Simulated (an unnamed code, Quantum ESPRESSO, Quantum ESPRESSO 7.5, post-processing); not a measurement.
## V(110), 5 layers: capacitance across a vacuum gap

How does the Fermi level of V(110), 5 layers move as charge is added against a counter-electrode?

Calculated with Quantum ESPRESSO 7.5; plane-wave DFT, LDA, GBRV ultrasoft pseudopotentials (geometry by the unnamed code with PAW datasets; geometry under PBE).

The experiments to compare with:

For V (polycrystalline sample, no single face), “Anisotropic work function of elemental crystals” (2019, arxiv:1902.07811) quotes earlier work: work function, loosely compared (polycrystalline sample, no single face) 4.3 eV.

This is a report of a sequence of runs, with most program output left out.

**1. The starting structure**

The cell holds 5 atoms: 5 V. Its edges and angles: a = 2.615 Å, b = 2.615 Å, c = 23.542 Å, α = 90.0°, β = 90.0°, γ = 70.5°. It derives from V. Vacuum lies along c.

This run has no spin polarisation, although V can carry a moment. A spin-polarised state was not tried and may lie lower.

**2. Geometry from the unnamed code**

The geometry comes first, from a plane-wave PAW code, so that the later runs on this slab share one structure.

input.yaml reads:

```yaml
crystal:
  lattice:
    - [2.1354624792, -1.51, 0.0]
    - [2.1354624792, 1.51, 0.0]
    - [0.0, 0.0, 23.5418499167]
  atoms:
    - { symbol: V, position: [0.0, 0.0, 0.3185815909] }
    - { symbol: V, position: [0.5, 0.5, 0.4092907955] }
    - { symbol: V, position: [0.0, 0.0, 0.5] }
    - { symbol: V, position: [0.5, 0.5, 0.5907092045] }
    - { symbol: V, position: [0.0, 0.0, 0.6814184091] }
kpoints:
  mp_grid: { grid: [12, 12, 1] }
hamiltonian:
  xc: pbe
scf:
  occupations: { method: fermi_dirac, width: 0.1 }
  convergence: { dr2_threshold: 1.0e-08 }
efield:
  axis: 3
  dipole_correction: true
  ramp_position: 0.97
  ramp_width: 0.04
relax:
  f_tol: 0.01
  constraints: [{ sites: [0, 1, 2] }]
output:
  write_potential: true
  write_density: true
  volumetric_format: npy
```

Command:

```console
$ dft run input.yaml --threads 4 --pin off --max-ram 8192MiB --backend cpu --events-out ev --progress --plain --runs-dir out
```

Elapsed: 26 s, on 4 threads of Arm Neoverse V2, shared host; peak memory 0.52 GiB; 1.7 min of CPU time.

The steps of the relaxation:

```csv
step,energy less that of the first step (eV),largest force component (eV/Å)
1,0.0000,0.5512
2,-0.0466,0.2158
3,-0.0525,0.0255
4,-0.0526,0.0073
```

The atoms that moved most (Å):

```csv
atom,dx,dy,dz,length
V5,0.000,0.000,-0.191,0.191
V4,0.000,0.000,-0.033,0.033
```

The relaxed structure:

```cif
data_structure
_symmetry_space_group_name_H-M 'P 1'
_symmetry_Int_Tables_number 1
_cell_length_a 2.6154
_cell_length_b 2.6154
_cell_length_c 23.5418
_cell_angle_alpha 90.000
_cell_angle_beta 90.000
_cell_angle_gamma 70.529
_cell_volume 151.82
loop_
_atom_site_label
_atom_site_type_symbol
_atom_site_fract_x
_atom_site_fract_y
_atom_site_fract_z
_atom_site_occupancy
V1 V 0.00000 0.00000 0.31858 1
V2 V 0.50000 0.50000 0.40929 1
V3 V 0.00000 0.00000 0.50000 1
V4 V 0.50000 0.50000 0.58931 1
V5 V 0.00000 0.00000 0.67330 1
```

The relaxation lowers the energy by 11 meV an atom. Held were the atoms numbered 1, 2 and 3; the forces quoted are those on the free ones.

This step gave:

* free energy: -14560.1927 eV
* energy at zero smearing: -14560.0469 eV
* smearing term TS: 0.2917 eV
* Fermi energy: 4.910 eV
* symmetry operations: 4
* work function of the upper face: 4.687 eV
* work function of the lower face: 4.767 eV
* dipole along the normal: 0.002872 e·Å

**3. Ground state: charge -0.0193 e**

ESM with bc3 puts vacuum below and a metal electrode at the cell's upper end, z = c/2, which holds the counter charge and sets the zero of potential. tot_charge counts missing electrons, so a negative value adds electrons. The energies and forces that the log prints for charged cells are not used here.

Level of this step: plane-wave DFT, LDA, GBRV ultrasoft pseudopotentials (Quantum ESPRESSO 7.5).

q0.in reads:

```
&control
  prefix = 'q0'
  outdir = './out'
  pseudo_dir = './pseudo'
  calculation = 'scf'
  tprnfor = .true.
/
&system
  ibrav = 0
  nat = 5
  ntyp = 1
  ecutwfc = 40
  ecutrho = 200
  occupations = 'smearing'
  smearing = 'mv'
  degauss = 0.02
  assume_isolated = 'esm'
  esm_bc = 'bc3'
  tot_charge = -0.0193
/
&electrons
  conv_thr = 1e-08
  mixing_beta = 0.4
  electron_maxstep = 120
  mixing_mode = 'local-TF'
/
ATOMIC_SPECIES
  V   50.9415  v_lda_v1.4.uspp.F.UPF
CELL_PARAMETERS angstrom
  2.13546247920000 -1.51000000000000 0.00000000000000
  2.13546247920000 1.51000000000000 0.00000000000000
  0.00000000000000 0.00000000000000 23.54184991670000
ATOMIC_POSITIONS crystal
  V   0.000000000000 0.000000000000 -0.113644579294
  V   0.500000000000 0.500000000000 -0.022935374694
  V   0.000000000000 0.000000000000 0.067773829806
  V   0.500000000000 0.500000000000 0.157086141616
  V   0.000000000000 -0.000000000000 0.241077215668
K_POINTS automatic
  12 12 1 0 0 0
```

Command:

```console
$ OMP_NUM_THREADS=1 mpirun -n 4 pw.x -nk 4 -in q0.in > q0.out
```

Read from the output:

| Item | Value |
| --- | --- |
| Fermi energy | -2.798 eV |
| vacuum line at the lower end of the cell, over the Fermi level | 5.033 eV |
| slope of the potential above | -0.5429 eV/Å |
| vacuum line at the upper end of the cell, over the Fermi level | 2.796 eV |

Electrostatic potential energy of an electron; zero at the Fermi level. Potential energy, planar mean against z:

z (Å), potential energy, planar mean (eV) and a bar from the least value:
```
    -11.5        5.0 ##############################
    -11.0        5.0 ##############################
    -10.5        5.0 ##############################
    -10.0        5.0 ##############################
     -9.5        5.0 ##############################
     -9.0        5.0 ##############################
     -8.5        5.0 ##############################
     -8.0        5.0 ##############################
     -7.5        5.0 ##############################
     -7.0        5.0 ##############################
     -6.5        5.0 ##############################
     -6.0        5.0 ##############################
     -5.5        5.0 ##############################
     -5.0        4.8 ##############################
     -4.5        4.2 #############################
     -4.0        2.5 ###########################
     -3.5       -2.5 #####################
     -3.0      -15.5 #####
     -2.5      -18.7 ##
     -2.0       -5.2 ##################
     -1.5       -1.0 #######################
     -1.0      -11.1 ###########
     -0.5      -20.0 
      0.0       -8.7 ##############
      0.5       -0.7 #######################
      1.0       -7.1 ###############
      1.5      -19.5 #
      2.0      -12.7 #########
      2.5       -1.6 ######################
      3.0       -4.7 ##################
      3.5      -18.1 ##
      4.0      -15.6 #####
      4.5       -3.3 ####################
      5.0       -5.6 #################
      5.5      -18.7 ##
      6.0      -15.5 #####
      6.5       -2.5 #####################
      7.0        2.4 ###########################
      7.5        4.1 #############################
      8.0        4.5 #############################
      8.5        4.4 #############################
      9.0        4.3 #############################
      9.5        4.0 #############################
     10.0        3.8 ############################
     10.5        3.5 ############################
     11.0        3.2 ############################
     11.5        2.9 ############################
```

The run needed 50 iterations to bring the estimated error under 1e-08 Ry.

Inside the slab this potential holds the local part of the pseudopotentials, which can be repulsive at the nuclei; only its value in the vacuum has a meaning of its own.

Gauss's law asks for a slope of 180.95 q/A = -0.542 eV/Å in the gap; the run gives -0.543.

**4. Ground state: charge -0.0097 e**

The charge is stepped; where the run before has converged, its density is the start.

q1.in, as its differences from the input of step 3:

```diff
@@ -1,3 +1,3 @@
 &control
-  prefix = 'q0'
+  prefix = 'q1'
   outdir = './out'
@@ -18,3 +18,3 @@
   esm_bc = 'bc3'
-  tot_charge = -0.0193
+  tot_charge = -0.0097
 /
@@ -25,2 +25,3 @@
   mixing_mode = 'local-TF'
+  startingpot = 'file'
 /
```

Command:

```console
$ cp -r out/q0.save out/q1.save
$ OMP_NUM_THREADS=1 mpirun -n 4 pw.x -nk 4 -in q1.in > q1.out
```

Numbers from this step:

- Fermi energy: -3.866 eV
- vacuum line at the lower end of the cell, over the Fermi level: 5.022 eV
- slope of the potential above: -0.2728 eV/Å
- vacuum line at the upper end of the cell, over the Fermi level: 3.865 eV

The electrode's potential over the Fermi level goes from 2.796 to 3.865 eV, the far face's from 5.033 to 5.022 eV.

**5. Ground state**

q2.in, as its differences from the input of step 4:

```diff
@@ -1,3 +1,3 @@
 &control
-  prefix = 'q1'
+  prefix = 'q2'
   outdir = './out'
@@ -18,3 +18,3 @@
   esm_bc = 'bc3'
-  tot_charge = -0.0097
+  tot_charge = 0.0
 /
```

Command:

```console
$ cp -r out/q1.save out/q2.save
$ OMP_NUM_THREADS=1 mpirun -n 4 pw.x -nk 4 -in q2.in > q2.out
```

This step gave:

| Quantity | Value |
| --- | --- |
| Fermi energy | -4.966 eV |
| vacuum line at the lower end of the cell, over the Fermi level | 5.032 eV |
| slope of the potential above | 2.46e-4 eV/Å |
| vacuum line at the upper end of the cell, over the Fermi level | 4.966 eV |

The run needed 35 iterations to bring the estimated error under 1e-08 Ry.

The electrode's potential over the Fermi level goes from 3.865 to 4.966 eV, the far face's from 5.022 to 5.032 eV.

**6. Self-consistent run: charge 0.0097 e**

q3.in, as its differences from the input of step 5:

```diff
@@ -1,3 +1,3 @@
 &control
-  prefix = 'q2'
+  prefix = 'q3'
   outdir = './out'
@@ -18,3 +18,3 @@
   esm_bc = 'bc3'
-  tot_charge = 0.0
+  tot_charge = 0.0097
 /
```

Command:

```console
$ cp -r out/q2.save out/q3.save
$ OMP_NUM_THREADS=1 mpirun -n 4 pw.x -nk 4 -in q3.in > q3.out
```

Numbers from this step:

* Fermi energy: -6.083 eV
* vacuum line at the lower end of the cell, over the Fermi level: 5.029 eV
* slope of the potential above: 0.2734 eV/Å
* vacuum line at the upper end of the cell, over the Fermi level: 6.084 eV

The electrode's potential over the Fermi level goes from 4.966 to 6.084 eV, the far face's from 5.032 to 5.029 eV.

**7. SCF with pw.x: charge 0.0193 e**

q4.in, as its differences from the input of step 6:

```diff
@@ -1,3 +1,3 @@
 &control
-  prefix = 'q3'
+  prefix = 'q4'
   outdir = './out'
@@ -18,3 +18,3 @@
   esm_bc = 'bc3'
-  tot_charge = 0.0097
+  tot_charge = 0.0193
 /
```

Command:

```console
$ cp -r out/q3.save out/q4.save
$ OMP_NUM_THREADS=1 mpirun -n 4 pw.x -nk 4 -in q4.in > q4.out
```

Numbers from this step:

| Property | Result |
| --- | --- |
| Fermi energy | -7.202 eV |
| vacuum line at the lower end of the cell, over the Fermi level | 5.033 eV |
| slope of the potential above | 0.5438 eV/Å |
| vacuum line at the upper end of the cell, over the Fermi level | 7.204 eV |

The electrode's potential over the Fermi level goes from 6.084 to 7.204 eV, the far face's from 5.029 to 5.033 eV.

**8. Self-consistent run: charge 0.0387 e**

q5.in, as its differences from the input of step 7:

```diff
@@ -1,3 +1,3 @@
 &control
-  prefix = 'q4'
+  prefix = 'q5'
   outdir = './out'
@@ -18,3 +18,3 @@
   esm_bc = 'bc3'
-  tot_charge = 0.0193
+  tot_charge = 0.0387
 /
```

Command:

```console
$ cp -r out/q4.save out/q5.save
$ OMP_NUM_THREADS=1 mpirun -n 4 pw.x -nk 4 -in q5.in > q5.out
```

Numbers from this step:

```
Fermi energy                                                   : -9.502 eV
vacuum line at the lower end of the cell, over the Fermi level : 5.034 eV
slope of the potential above                                   : 1.090 eV/Å
vacuum line at the upper end of the cell, over the Fermi level : 9.505 eV
```

The electrode's potential over the Fermi level goes from 7.204 to 9.505 eV, the far face's from 5.033 to 5.034 eV.

Gauss's law asks for a slope of 180.95 q/A = 1.086 eV/Å in the gap; the run gives 1.090.

Each curve counts from the Fermi level of its own run.

The potential energy (potential at -0.0193 e) oscillates, so the rows of the table below give means over windows of 2.12 Å about each position, cut where the curve ends. Its maxima inside the range that stand out by 2 % of the span (Å: eV): -1.6: -0.685, 0.5: -0.662, 2.6: -0.986, 4.7: -2.05, 8.2: 4.49. Its minima: -2.7: -20.4, -0.5: -20.3, 1.6: -20.1, 3.7: -20.3, 5.7: -20.5.

The runs together. The potential energy by z; means over each step:

```csv
z (Å),potential at -0.0193 e (eV),potential at -0.0097 e (eV),potential at 0 e (eV),potential at 0.0097 e (eV),potential at 0.0193 e (eV),potential at 0.0387 e (eV)
-10.71,5.03,5.02,5.03,5.03,5.03,5.03
-8.59,5.03,5.02,5.03,5.03,5.03,5.03
-6.47,5.01,5.00,5.01,5.01,5.01,5.01
-4.35,2.46,2.45,2.46,2.46,2.46,2.47
-2.23,-9.83,-9.84,-9.83,-9.84,-9.83,-9.83
-0.11,-9.66,-9.66,-9.66,-9.66,-9.66,-9.65
2.01,-9.78,-9.78,-9.78,-9.78,-9.77,-9.77
4.13,-10.5,-10.5,-10.5,-10.5,-10.5,-10.5
6.25,-8.13,-8.14,-8.15,-8.15,-8.16,-8.17
8.37,4.29,4.49,4.70,4.93,5.16,5.65
10.49,3.49,4.21,4.96,5.73,6.51,8.11
```

**9. Potential against charge, and the capacitance**

This step gave:

```
mean capacitance (straight-line fit) : 2.146 μF/cm²
effective gap ε₀/C                   : 4.125 Å
```

Electrode's potential less the Fermi level against charge of the slab:

| charge of the slab (1e13 e/cm²) | electrode's potential less the Fermi level (eV) |
| --- | --- |
| -2.99 | 2.80 |
| -1.50 | 3.87 |
| 0.00 | 4.97 |
| 1.50 | 6.08 |
| 2.99 | 7.20 |
| 6.00 | 9.51 |

Differential capacitance against charge of the slab:

```
charge of the slab (1e13 e/cm²)  differential capacitance (μF/cm²)
                          -2.25                               2.23
                          -0.75                               2.19
                           0.75                               2.16
                           2.25                               2.13
                           4.50                               2.09
```

**10. SCF with pw.x: constant Fermi level -3.5 eV**

GC-SCF turns the question round: the Fermi level is set (gcscf_mu, against the electrode) and the charge is found.

mu0.in, as its differences from the input of step 8:

```diff
@@ -1,3 +1,3 @@
 &control
-  prefix = 'q5'
+  prefix = 'mu0'
   outdir = './out'
@@ -18,10 +18,14 @@
   esm_bc = 'bc3'
-  tot_charge = 0.0387
+  lgcscf = .true.
+  gcscf_mu = -3.5
+  gcscf_conv_thr = 0.001
 /
 &electrons
-  conv_thr = 1e-08
-  mixing_beta = 0.4
-  electron_maxstep = 120
-  mixing_mode = 'local-TF'
-  startingpot = 'file'
+  conv_thr = 1e-09
+  mixing_beta = 0.2
+  electron_maxstep = 160
+  mixing_mode = 'TF'
+  diagonalization = 'rmm-davidson'
+  diago_rmm_conv = .false.
+  diago_full_acc = .true.
 /
```

Command:

```console
$ OMP_NUM_THREADS=1 mpirun -n 4 pw.x -nk 4 -in mu0.in > mu0.out
```

Read from the output:

```
Fermi energy                                                   : -3.500 eV
charge found by GC-SCF                                         : -0.01296 e
vacuum line at the lower end of the cell, over the Fermi level : 5.035 eV
slope of the potential above                                   : -0.3646 eV/Å
vacuum line at the upper end of the cell, over the Fermi level : 3.499 eV
```

The potential energy, planar mean oscillates, so the rows of the table below give means over windows of 2.12 Å about each position, cut where the curve ends. Its maxima inside the range that stand out by 2 % of the span (Å: eV): -1.6: -0.683, 0.5: -0.660, 2.6: -0.983, 4.7: -2.05, 8.3: 4.59. Its minima: -2.7: -20.4, -0.5: -20.3, 1.6: -20.1, 3.7: -20.3, 5.7: -20.5.

Electrostatic potential energy of an electron; zero at the Fermi level. Potential energy, planar mean against z; means over each step:

| z (Å) | potential energy, planar mean (eV) |
| --- | --- |
| -10.71 | 5.03 |
| -8.59 | 5.03 |
| -6.47 | 5.01 |
| -4.35 | 2.47 |
| -2.23 | -9.83 |
| -0.11 | -9.65 |
| 2.01 | -9.78 |
| 4.13 | -10.5 |
| 6.25 | -8.14 |
| 8.37 | 4.42 |
| 10.49 | 3.96 |

Gauss's law asks for a slope of 180.95 q/A = -0.364 eV/Å in the gap; the run gives -0.365.

**11. Self-consistent run: constant Fermi level -4.0 eV**

mu1.in, as its differences from the input of step 10:

```diff
@@ -1,3 +1,3 @@
 &control
-  prefix = 'mu0'
+  prefix = 'mu1'
   outdir = './out'
@@ -19,3 +19,3 @@
   lgcscf = .true.
-  gcscf_mu = -3.5
+  gcscf_mu = -4.0
   gcscf_conv_thr = 0.001
```

Command:

```console
$ OMP_NUM_THREADS=1 mpirun -n 4 pw.x -nk 4 -in mu1.in > mu1.out
```

This step gave:

```
Fermi energy                                                   : -4.000 eV
charge found by GC-SCF                                         : -0.008489 e
vacuum line at the lower end of the cell, over the Fermi level : 5.019 eV
slope of the potential above                                   : -0.2387 eV/Å
vacuum line at the upper end of the cell, over the Fermi level : 3.999 eV
```

Gauss's law asks for a slope of 180.95 q/A = -0.238 eV/Å in the gap; the run gives -0.239.

**12. SCF with pw.x: between two electrodes with a field of -0.004 Ry/bohr**

bc2 puts electrodes at both ends of the cell; esm_efield times the cell length sets the bias between them, and the slab stays neutral.

bc2.in reads:

```
&control
  prefix = 'bc2'
  outdir = './out'
  pseudo_dir = './pseudo'
  calculation = 'scf'
  tprnfor = .true.
/
&system
  ibrav = 0
  nat = 5
  ntyp = 1
  ecutwfc = 40
  ecutrho = 200
  occupations = 'smearing'
  smearing = 'mv'
  degauss = 0.02
  assume_isolated = 'esm'
  esm_bc = 'bc2'
  esm_efield = -0.004
/
&electrons
  conv_thr = 1e-07
  mixing_beta = 0.4
  electron_maxstep = 120
  mixing_mode = 'local-TF'
/
ATOMIC_SPECIES
  V   50.9415  v_lda_v1.4.uspp.F.UPF
CELL_PARAMETERS angstrom
  2.13546247920000 -1.51000000000000 0.00000000000000
  2.13546247920000 1.51000000000000 0.00000000000000
  0.00000000000000 0.00000000000000 23.54184991670000
ATOMIC_POSITIONS crystal
  V   0.000000000000 0.000000000000 -0.177360897481
  V   0.500000000000 0.500000000000 -0.086651692881
  V   0.000000000000 0.000000000000 0.004057511619
  V   0.500000000000 0.500000000000 0.093369823429
  V   0.000000000000 -0.000000000000 0.177360897481
K_POINTS automatic
  12 12 1 0 0 0
```

Command:

```console
$ OMP_NUM_THREADS=1 mpirun -n 4 pw.x -nk 4 -in bc2.in > bc2.out
```

This step gave:

- Fermi energy: -6.217 eV
- slope of the potential below: 0.2247 eV/Å
- vacuum line at the lower end of the cell, over the Fermi level: 3.796 eV
- slope of the potential above: 0.2257 eV/Å
- vacuum line at the upper end of the cell, over the Fermi level: 6.218 eV

[end of part 1 of 2]

[Logs are printed without paths, hosts, clocks, repeated set-up lines and the standing remarks that a program may print on its own settings, such as how far it seeks lower states.]

[Hosts, paths, dates, database ids (printed as entryN), source tags and the programs' standing remarks are cut or masked in the printed files.]

[Maps of the electrostatic potential energy from the unnamed code leave out the sawtooth potential of an applied field or a dipole correction, so their vacuum need not be flat; planar profiles and work functions include it.]
